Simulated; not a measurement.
**What goes wrong in a band-gap calculation: CrPbO4 (Crocoite)**

A sound LDA run on CrPbO4 (Crocoite) is set beside faulty ones.

Method: DFT, LDA, plane waves, PAW.

### Step 1. The structure

The structure is monoclinic, space group P2_1/c (No. 14). Conventional cell: a = 6.790 Å, b = 7.430 Å, c = 8.718 Å, α = 90.00°, β = 127.10°, γ = 90.00°. Nearest to Cr lie 4 O at 1.63 to 1.66 Å. Pb has 6 O at 2.46 to 2.73 Å nearest. O has 1 Cr at 1.66 Å and 2 Pb at 2.46 to 2.54 Å nearest. Nearest to O lie 1 Cr at 1.64 Å and 1 Pb at 2.47 Å. Nearest to O lie 1 Cr at 1.64 Å and 1 Pb at 2.53 Å. Nearest to O lie 1 Cr at 1.63 Å and 2 Pb at 2.56 to 2.73 Å. Farther neighbours and most contacts between anions are not listed.

Geometry: measured cell, ions relaxed with LDA. The runs that relaxed it are not among those shown. Spin-orbit coupling is left out unless a step names it. The default PAW set here is soft_2. Its files were made with PBE.

### Step 2. The sound run: LDA bands

The cheap functional maps the bands first; the places of the edges decide which points the dearer methods must see.

Input file input.yaml:

```yaml
crystal:
  lattice:
    - [6.79, 0.0, 0.0]
    - [0.0, 7.43, 0.0]
    - [-5.2586571924, 0.0, 6.9533725059]
  atoms:
    - { symbol: Cr, position: [0.6827455781, 0.1648256637, 0.7987421291] }
    - { symbol: Cr, position: [0.3172544219, 0.6648256637, 0.7012578709] }
    - { symbol: Cr, position: [0.3172544219, 0.8351743363, 0.2012578709] }
    - { symbol: Cr, position: [0.6827455781, 0.3351743363, 0.2987421291] }
    - { symbol: Pb, position: [0.1871410961, 0.1341125341, 0.7842370291] }
    - { symbol: Pb, position: [0.8128589039, 0.6341125341, 0.7157629709] }
    - { symbol: Pb, position: [0.8128589039, 0.8658874659, 0.2157629709] }
    - { symbol: Pb, position: [0.1871410961, 0.3658874659, 0.2842370291] }
    - { symbol: O, position: [0.6494316439, 0.0945511798, 0.9623487129] }
    - { symbol: O, position: [0.3505683561, 0.5945511798, 0.5376512871] }
    - { symbol: O, position: [0.3505683561, 0.9054488202, 0.0376512871] }
    - { symbol: O, position: [0.6494316439, 0.4054488202, 0.4623487129] }
    - { symbol: O, position: [0.8549356126, 0.3467126587, 0.8754310506] }
    - { symbol: O, position: [0.1450643874, 0.8467126587, 0.6245689494] }
    - { symbol: O, position: [0.1450643874, 0.6532873413, 0.1245689494] }
    - { symbol: O, position: [0.8549356126, 0.1532873413, 0.3754310506] }
    - { symbol: O, position: [0.1828208078, 0.5129152685, 0.7454805302] }
    - { symbol: O, position: [0.8171791922, 1.0129152685, 0.7545194698] }
    - { symbol: O, position: [0.8171791922, 0.4870847315, 0.2545194698] }
    - { symbol: O, position: [0.1828208078, -0.0129152685, 0.2454805302] }
    - { symbol: O, position: [0.4038137271, 0.2105375638, 0.6106746281] }
    - { symbol: O, position: [0.5961862729, 0.7105375638, 0.8893253719] }
    - { symbol: O, position: [0.5961862729, 0.7894624362, 0.3893253719] }
    - { symbol: O, position: [0.4038137271, 0.2894624362, 0.1106746281] }
kpoints:
  mp_grid: { grid: [4, 4, 4] }
  band_path:
    path:
      - [0.0, 0.0, 0.0]
      - [0.0, 0.5, 0.0]
      - [0.0, 0.5, 0.5]
      - [0.0, 0.0, 0.5]
      - [0.0, 0.0, 0.0]
      - [-0.5, 0.0, 0.5]
      - [-0.5, 0.5, 0.5]
      - [0.0, 0.5, 0.0]
      - [-0.5, 0.5, 0.0]
      - [-0.5, 0.0, 0.0]
      - [0.0, 0.0, 0.0]
    npoints: 10
hamiltonian:
  xc: lda
scf:
  occupations: { method: fermi_dirac, width: 0.02 }
  n_extra_bands: 12
output:
  eigenvalues: true
  forces: true
  stress: true
```

Started as:

```bash
$ dft run input.yaml --threads 24 --pin off --max-ram 82944MiB --backend cuda --events-out ev --progress --plain --runs-dir out --devices 1 --max-vram 78GiB
```

Numbers of over 12 decimals in the logs are rounded to 6 here.

What it wrote:

```text
scf.n_extra_bands = 12 over 104 filled bands (N_el = 208.0): the run solves 116 bands
GPUs: using 1 of 1 available (devices: 1).
Engine: dft, aarch64-unknown-linux-gnu
Pseudopotentials: kind: paw
Pseudopotential: Cr, paw, valence charge 14, recommended cutoff 420 eV (normal), Cr.paw
Pseudopotential: Pb, paw, valence charge 14, recommended cutoff 420 eV (normal), Pb.paw
Pseudopotential: O, paw, valence charge 6, recommended cutoff 420 eV (normal), O.paw
Functional definition: SPW92
  exchange = slater_x
  correlation = pw_c
[...]
Crystal: 24 atoms, lattice volume = 350.796 Å³
Basis set: ecut = 420 eV, 6843 PW (Γ)
Bands: 116, of which v1, the nominal top of the filled ones, is band 104 counted from 1 (103 counted from 0)
Symmetry: 4 space group operations
Space group: P21/c (ITA 14), of the structure as read, at distance tolerance 7.1e-5 Å
k-points: 30 of 64
Non-local potential: Cr, projectors of the file, l = 0: 3, l = 1: 2, l = 2: 3, l = 3: 1
Non-local potential: Pb, projectors of the file, l = 0: 2, l = 1: 2, l = 2: 2, l = 3: 2
Non-local potential: O, projectors of the file, l = 0: 2, l = 1: 2, l = 2: 1
PAW form: soft (Blöchl's): semilocal exchange-correlation on the pseudo side does not see the compensation charge
PAW frozen core: Cr, regenerated for the run's functional, and the local potential with it (the file was generated under x = pbe(κ = 0.804, μ = 0.219515), c = pbe(β = 0.066725))
PAW frozen core: Pb, regenerated for the run's functional, and the local potential with it (the file was generated under x = pbe(κ = 0.804, μ = 0.219515), c = pbe(β = 0.066725))
PAW frozen core: O, regenerated for the run's functional, and the local potential with it (the file was generated under x = pbe(κ = 0.804, μ = 0.219515), c = pbe(β = 0.066725))
PAW one-centre angular grid: Cr, 590 points (default); XC on 64 Gauss nodes
PAW one-centre angular grid: Pb, 590 points (default); XC on 64 Gauss nodes
PAW one-centre angular grid: O, 110 points (default); XC on 64 Gauss nodes
Initial density: superposition of atomic densities (neutral atoms: chi_scale 0, normalization atom), corrected by the library's trained network
Initial wavefunctions: pseudopotential atomic-orbital guess
[...]
Functional: x = slater, c = lda
SCF iter   1: F=—  HF=-68584.933210 eV  |F-HF|=—  |Δ(HF+E_count)|=         —  Δρ=1.99e-2  dr2=1.38e0  ethr=1.77e-3  ⟨swp⟩=6.1  Hψ=14519  notcnv=0
preconditioner: auto → Resta (q_TF=auto, 2.501 Å⁻¹)  ε∞=6.8  [insulator: Δε(μ)=1.606 eV  Ē_g=10.943 eV  σ=0.020 eV  W_gap=1.00  n_scr=90 (ndim 8)  ℏωp=26.3 eV  f_vac=0.081  D(μ)=0.00/eV (n_scr^D=0)  ε∞_Penn≈6.8]
SCF iter   2: F=—  HF=-68584.978212 eV  |F-HF|=—  |Δ(HF+E_count)|=   4.50e-2  Δρ=2.66e-2  dr2=2.57e0  ethr=6.63e-4  ⟨swp⟩=2.1  Hψ=5815  notcnv=0  defer=120
SCF iter   3: F=—  HF=-68584.713684 eV  |F-HF|=—  |Δ(HF+E_count)|=   2.65e-1  Δρ=4.97e-3  dr2=7.12e-2  ethr=6.63e-4  ⟨swp⟩=2.0  Hψ=5079  notcnv=0  defer=120
SCF iter   4: F=—  HF=-68584.698479 eV  |F-HF|=—  |Δ(HF+E_count)|=   1.52e-2  Δρ=1.40e-3  dr2=4.83e-3  ethr=3.42e-5  ⟨swp⟩=2.0  Hψ=5049  notcnv=0  defer=120
SCF iter   5: F=—  HF=-68584.699196 eV  |F-HF|=—  |Δ(HF+E_count)|=   7.17e-4  Δρ=9.82e-4  dr2=3.39e-3  ethr=2.32e-6  ⟨swp⟩=2.0  Hψ=5867  notcnv=0  defer=120
SCF iter   6: F=—  HF=-68584.699872 eV  |F-HF|=—  |Δ(HF+E_count)|=   6.76e-4  Δρ=2.29e-4  dr2=1.75e-4  ethr=1.63e-6  ⟨swp⟩=2.0  Hψ=4774  notcnv=0  defer=120
[...]
SCF iter  10: F=—  HF=-68584.696317 eV  |F-HF|=—  |Δ(HF+E_count)|=   1.57e-7  Δρ=1.15e-5  dr2=6.58e-7  ethr=1.82e-9  ⟨swp⟩=2.0  Hψ=4825  notcnv=0  defer=120
SCF iter  11: F=—  HF=-68584.696317 eV  |F-HF|=—  |Δ(HF+E_count)|=   1.61e-7  Δρ=1.67e-5  dr2=9.97e-7  ethr=3.16e-10  ⟨swp⟩=2.1  Hψ=5723  notcnv=0  defer=120
SCF iter  12: F=-68584.696317 eV  HF=-68584.696317 eV  |F-HF|=5.41e-9  |Δ(HF+E_count)|=   1.38e-7  Δρ=2.34e-6  dr2=2.66e-8  ethr=4.81e-11  ⟨swp⟩=8.0  Hψ=14528  notcnv=0
SCF 1 converged in 12 iterations: F = -68584.696317 eV  dr2 = 2.66e-8
[...]
SCF converged after 12 iterations
[...]
--- Stress (GPa, compression-positive) ---
       -3.108271       0.000000       0.134575
        0.000000      -2.768610      -0.000000
        0.134575      -0.000000      -2.920837
  P = ⅓ Tr σ = -2.9326 GPa (-29.326 kbar)
--- Band table (eV; the first three rows and the last of 30) ---
  k-point 0: bands = ["-66.0470", "-66.0470", "-66.0469", "-66.0469", "-37.9010", "-37.9009", "-37.9009", "-37.9007", "-37.8225", "-37.8224", "-37.8221", "-37.8220", "-37.8145", "-37.8142", "-37.8137", "-37.8135", "-11.7696", "-11.3771", "-11.3509", "-11.3240", "-11.1248", "-10.9773", "-10.9393", "-10.9092", "-10.8887", "-10.8452", "-10.7757", "-10.7604", "-10.7151", "-10.6768", "-10.6604", "-10.6437", "-9.3610", "-9 [...]
  k-point 1: bands = ["-66.0470", "-66.0470", "-66.0469", "-66.0469", "-37.9010", "-37.9009", "-37.9008", "-37.9007", "-37.8224", "-37.8223", "-37.8221", "-37.8220", "-37.8145", "-37.8143", "-37.8137", "-37.8135", "-11.7162", "-11.4381", "-11.3485", "-11.3396", "-11.0620", "-10.9954", "-10.9788", "-10.9148", "-10.8653", "-10.8286", "-10.8095", "-10.7397", "-10.7295", "-10.6877", "-10.6509", "-10.6430", "-9.3598", "-9 [...]
  k-point 2: bands = ["-66.0470", "-66.0470", "-66.0469", "-66.0469", "-37.9010", "-37.9010", "-37.9007", "-37.9007", "-37.8223", "-37.8223", "-37.8222", "-37.8222", "-37.8144", "-37.8144", "-37.8136", "-37.8136", "-11.5823", "-11.5823", "-11.3448", "-11.3448", "-11.0169", "-11.0169", "-10.9537", "-10.9537", "-10.8449", "-10.8449", "-10.7869", "-10.7869", "-10.7051", "-10.7051", "-10.6439", "-10.6439", "-9.3580", "-9 [...]
  k-point 29: bands = ["-66.0470", "-66.0470", "-66.0469", "-66.0469", "-37.9009", "-37.9009", "-37.9008", "-37.9008", "-37.8222", "-37.8222", "-37.8222", "-37.8222", "-37.8141", "-37.8141", "-37.8139", "-37.8139", "-11.4721", "-11.4721", "-11.3723", "-11.3723", "-11.0407", "-11.0407", "-10.9167", "-10.9167", "-10.8277", "-10.8277", "-10.8214", "-10.8214", "-10.7461", "-10.7461", "-10.7132", "-10.7132", "-9.3510", "- [...]
```

Elapsed: 6.8 s, on 1 × NVIDIA GB200 (shared by 2 runs) with 24 threads of Arm Neoverse V2, shared host; peak memory 1.2 GiB.

In the SCF lines HF is the Harris–Foulkes energy and dr2 the Hartree energy of the density residual, in eV; the loop may stop once dr2 is under the threshold and the program's other checks hold. Hψ counts applications of the Hamiltonian.

Numbers from this step:

```yaml
pressure: -2.933 GPa
filled_bands: 104
gap: 1.750 eV
valence_top_at: k = (-0.500, 0.000, 0.250)
conduction_bottom_at: Y_2
least_direct_gap: 1.834 eV
```

The gap is indirect, with the least direct gap 0.08 eV higher.

### Step 3. Faulty input 1

Changes to input.yaml since step 2:

```diff
@@ -32,20 +32,6 @@
   mp_grid: { grid: [4, 4, 4] }
-  band_path:
-    path:
-      - [0.0, 0.0, 0.0]
-      - [0.0, 0.5, 0.0]
-      - [0.0, 0.5, 0.5]
-      - [0.0, 0.0, 0.5]
-      - [0.0, 0.0, 0.0]
-      - [-0.5, 0.0, 0.5]
-      - [-0.5, 0.5, 0.5]
-      - [0.0, 0.5, 0.0]
-      - [-0.5, 0.5, 0.0]
-      - [-0.5, 0.0, 0.0]
-      - [0.0, 0.0, 0.0]
-    npoints: 10
 hamiltonian:
-  xc: lda
+  xc: hse
 scf:
-  occupations: { method: fermi_dirac, width: 0.02 }
+  occupations: { method: fixed }
   n_extra_bands: 12
```

What it wrote:

```text
Error: YAML parse error: error: line 34 column 7: hamiltonian.xc: unknown variant `hse`, expected one of `lda`, `lda-pw`, `pw92`, `pbe`, `pbesol`, `rpbe`, `revpbe`, `blyp`, `pbe0`, `revpbe0`, `b3lyp`, `b3lyp5`, `hse06`, `wpbeh`, `hiss`, `lc_wpbe`, `cam_b3lyp`, `hf`, `r2scan`, `r2scanh`, `r2scan0`, `r2scan50`
  --> <input>:34:7
   |
32 |   mp_grid: { grid: [4, 4, 4] }
33 | hamiltonian:
34 |   xc: hse
   |       ^ hamiltonian.xc: unknown variant `hse`, expected one of `lda`, `lda-pw`, `pw92`, `pbe`, `pbesol`, `rpbe`, `revpbe`, `blyp`, `pbe0`, `revpbe0`, `b3lyp`, `b3lyp5`, `hse06`, `wpbeh`, `hiss`, `lc_wpbe`, `cam_b3lyp`, `hf`, `r2scan`, `r2scanh`, `r2scan0`, `r2scan50`
35 | scf:
36 |   occupations: { method: fixed }
   |
```

Elapsed: 0.02 s, on 24 threads; peak memory 0.018 GiB.

**Question.** What is wrong here?

The run ended with an error.

The program's message: “Error: YAML parse error: error: line 34 column 7: hamiltonian.xc: unknown variant `hse`, expected one of `lda`, `lda-pw`, `pw92`, `pbe`, `pbesol`, `rpbe`, `revpbe`, `blyp`, `pbe0`, `revpbe0`, `b3lyp`, …”

The fault: a key or word of another program. The word belongs to another program; here the wavefunction cutoff is basis.ecutwfc, the mesh kpoints.mp_grid and the screened hybrid hse06.

### Step 4. Faulty input 2

Changes to input.yaml since step 3:

```diff
@@ -32,7 +32,20 @@
   mp_grid: { grid: [4, 4, 4] }
+  band_path:
+    path:
+      - [0.0, 0.0, 0.0]
+      - [0.0, 0.5, 0.0]
+      - [0.0, 0.5, 0.5]
+      - [0.0, 0.0, 0.5]
+      - [-0.5, 0.0, 0.5]
+      - [-0.5, 0.5, 0.5]
+      - [-0.5, 0.5, 0.0]
+      - [-0.5, 0.0, 0.0]
+      - [-0.5, 0.0, 0.25]
+    npoints: 1
 hamiltonian:
-  xc: hse
+  xc: lda
 scf:
-  occupations: { method: fixed }
+  occupations: { method: fermi_dirac, width: 0.05 }
   n_extra_bands: 12
+  max_iter: 60
 output:
@@ -41 +54,2 @@
   stress: true
+total_charge: -1
```

What it wrote:

```text
[...]
GPUs: using 1 of 1 available (devices: 1).
[...]
Crystal: 24 atoms, lattice volume = 350.796 Å³
Basis set: ecut = 420 eV, 6843 PW (Γ)
Bands: 117, of which v1, the nominal top of the filled ones, is band 105 counted from 1 (104 counted from 0)
Symmetry: 4 space group operations
[...]
k-points: 30 of 64
[...]
SCF iter   1: F=—  HF=-68577.525436 eV  |F-HF|=—  |Δ(HF+E_count)|=         —  Δρ=2.26e-2  dr2=1.54e0  ethr=1.77e-3  ⟨swp⟩=6.3  Hψ=14652  notcnv=0
[...]
SCF iter   9: F=-68577.015115 eV  HF=-68577.015115 eV  |F-HF|=3.09e-8  |Δ(HF+E_count)|=   2.16e-8  Δρ=3.19e-6  dr2=3.78e-8  ethr=4.78e-11  ⟨swp⟩=5.9  Hψ=13975  notcnv=0
SCF 1 converged in 9 iterations: F = -68577.015115 eV  dr2 = 3.78e-8
[...]
NSCF: frozen V_eff on 9 k-points
SCF converged after 9 iterations
Free energy (F): -68577.015115 eV
[...]
-2.063226       0.000000       0.353589
        0.000000      -2.359898      -0.000000
        0.353588      -0.000000      -2.610510
  P = ⅓ Tr σ = -2.3445 GPa (-23.445 kbar)
--- Band table (eV; the first three rows and the last of 30) ---
[...]
```

Run time: 2.7 s. Hardware: 1 × NVIDIA GB200 (shared by 2 runs) with 24 threads; peak memory 1.2 GiB.

It printed:

| Item | Value |
| --- | --- |
| Fermi energy | 7.923 eV |
| pressure | -2.345 GPa |

What is wrong here?

The run ended normally, though the input holds a fault or crude settings.

The fault: a charged cell. The added or removed charge fills or empties states, and the cell is no longer the neutral crystal; it is another system.

(Continued in part 2 of 2.)

[Paths, hosts, dates, memory and timing lines, banners, echoed tables and standing remarks are left out of the program output.]

[Logs are printed without paths, hosts, clocks, repeated set-up lines and the standing remarks that a program may print on its own settings, such as how far it seeks lower states.]

[Runs of the session that timed out or met a known fault of the program may be left out.]

[Cells called generated may have been cut or substituted from an entry of the Crystallography Open Database or the Materials Project.]

[Hosts, paths, dates, database ids (printed as entryN), source tags and the programs' standing remarks are cut or masked in the printed files.]
